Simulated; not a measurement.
# Calculated records

```
Lattice dynamics of BaAs2Pd2 (P4/mmm)
1.0
     4.33168    0.00000    0.00000
     0.00000    4.33168    0.00000
     0.00000    0.00000    5.59314
Ba As Pd
1 2 2
Direct
  0.00000 0.00000 0.00000
  0.50000 0.50000 0.74188
  0.50000 0.50000 0.25812
  0.50000 0.00000 0.50000
  0.00000 0.50000 0.50000
# method: DFT PBEsol, scalar-relativistic, plane waves, PAW
# program: unnamed code
# settings of one run: cutoff 420 eV, 8×8×6 k-mesh, 2×2×2 q-mesh, Methfessel-Paxton occupations, smearing width 0.15 eV
# cost: 4 runs, 20 s in all on 1 × NVIDIA GB200 with 16 threads of Arm Neoverse V2, shared host (the runs of this entry)
# notes: The program’s warnings: phonon interpolation lacks quadrupole term. With no gap, or one that is small against the smearing, the frequencies hang on the k mesh and the smearing, most of all near Kohn anomalies. Spin-orbit coupling is left out, which can matter for the heavy elements here. The q mesh stands for a supercell only 8.7 Å across, so branches between the solved wavevectors are rough. These are harmonic frequencies at zero temperature: anharmonic shifts, linewidths and thermal expansion are left out.
# space group after relaxation (within 0.01 Å): P4/mmm
# volume per atom: 21.0 Å³
# electronic character: no gap on this mesh
# highest optical mode at the zone centre (no LO-TO term): 216 cm⁻¹
# lowest optical zone-centre mode: 83.5 cm⁻¹
# lowest mode on the q mesh (acoustic modes at Γ apart): 45.4 cm⁻¹
# highest frequency on the path or at a solved wavevector: 228 cm⁻¹
# zero-point energy per atom: 22.4 meV
# heat capacity at 300 K: 24.1 J/(mol atoms K)
# vibrational entropy at 300 K: 41.8 J/(mol atoms K)
# Debye temperature (second moment): 245 K
# imaginary modes on the 2×2×2 q mesh: none
```

```
Lattice dynamics of LaNi2Ge2 (I4/mmm)
1.0
    -2.07506    2.07506    4.90252
     2.07506   -2.07506    4.90252
     2.07506    2.07506   -4.90252
La Ni Ge
1 2 2
Direct
  0.00000 0.00000 0.00000
  0.25000 0.75000 0.50000
  0.75000 0.25000 0.50000
  0.63483 0.63483 0.00000
  0.36517 0.36517 0.00000
# method: DFT PBEsol, scalar-relativistic, plane waves, PAW
# program: unnamed code
# settings of one run: cutoff 420 eV, 12×12×12 k-mesh, 4×4×4 q-mesh, Methfessel-Paxton occupations, smearing width 0.15 eV
# cost: 4 runs, 62 s in all on 1 × NVIDIA GB200 with 16 threads of Arm Neoverse V2, shared host (the runs of this entry)
# notes: This run has no spin polarisation, although Ni can carry a moment. The program’s warnings: vibrations at or below zero. With no gap, or one that is small against the smearing, the frequencies hang on the k mesh and the smearing, most of all near Kohn anomalies. The phonon runs are without spin polarisation, although the cell has an odd electron count. Spin-orbit coupling is left out, which can matter for the heavy elements here. These are harmonic frequencies at zero temperature: anharmonic shifts, linewidths and thermal expansion are left out.
# space group after relaxation (within 0.01 Å): I4/mmm
# volume per atom: 16.9 Å³
# electronic character: no gap on this mesh
# highest optical mode at the zone centre (no LO-TO term): 244 cm⁻¹
# lowest optical zone-centre mode: 15.9 cm⁻¹
# lowest mode on the q mesh (acoustic modes at Γ apart): -12.1 cm⁻¹
# highest frequency on the path or at a solved wavevector: 246 cm⁻¹
# imaginary modes on the 4×4×4 q mesh: yes
```

```
Lattice dynamics of LaGe2Pd2 (I4/mmm)
1.0
    -2.16796    2.16796    5.04084
     2.16796   -2.16796    5.04084
     2.16796    2.16796   -5.04084
La Ge Pd
1 2 2
Direct
  0.00000 0.00000 0.00000
  0.62379 0.62379 0.00000
  0.37621 0.37621 0.00000
  0.25000 0.75000 0.50000
  0.75000 0.25000 0.50000
# method: DFT PBEsol, scalar-relativistic, plane waves, PAW
# program: unnamed code
# settings of one run: cutoff 420 eV, 12×12×12 k-mesh, 4×4×4 q-mesh, Methfessel-Paxton occupations, smearing width 0.15 eV
# cost: 4 runs, 54 s in all on 1 × NVIDIA GB200 with 16 threads of Arm Neoverse V2, shared host (the runs of this entry)
# notes: With no gap, or one that is small against the smearing, the frequencies hang on the k mesh and the smearing, most of all near Kohn anomalies. The phonon runs are without spin polarisation, although the cell has an odd electron count. Spin-orbit coupling is left out, which can matter for the heavy elements here. These are harmonic frequencies at zero temperature: anharmonic shifts, linewidths and thermal expansion are left out.
# space group after relaxation (within 0.01 Å): I4/mmm
# volume per atom: 19.0 Å³
# electronic character: no gap on this mesh
# highest optical mode at the zone centre (no LO-TO term): 229 cm⁻¹
# lowest optical zone-centre mode: 50.4 cm⁻¹
# lowest mode on the q mesh (acoustic modes at Γ apart): 19.9 cm⁻¹
# highest frequency on the path or at a solved wavevector: 238 cm⁻¹
# zero-point energy per atom: 24.2 meV
# heat capacity at 300 K: 24.0 J/(mol atoms K)
# vibrational entropy at 300 K: 40.1 J/(mol atoms K)
# Debye temperature (second moment): 265 K
# imaginary modes on the 4×4×4 q mesh: none
```

[Logs are printed without paths, hosts, clocks, repeated set-up lines and the standing remarks that a program may print on its own settings, such as how far it seeks lower states.]

[Hosts, paths, dates, database ids (printed as entryN), source tags and the programs' standing remarks are cut or masked in the printed files.]
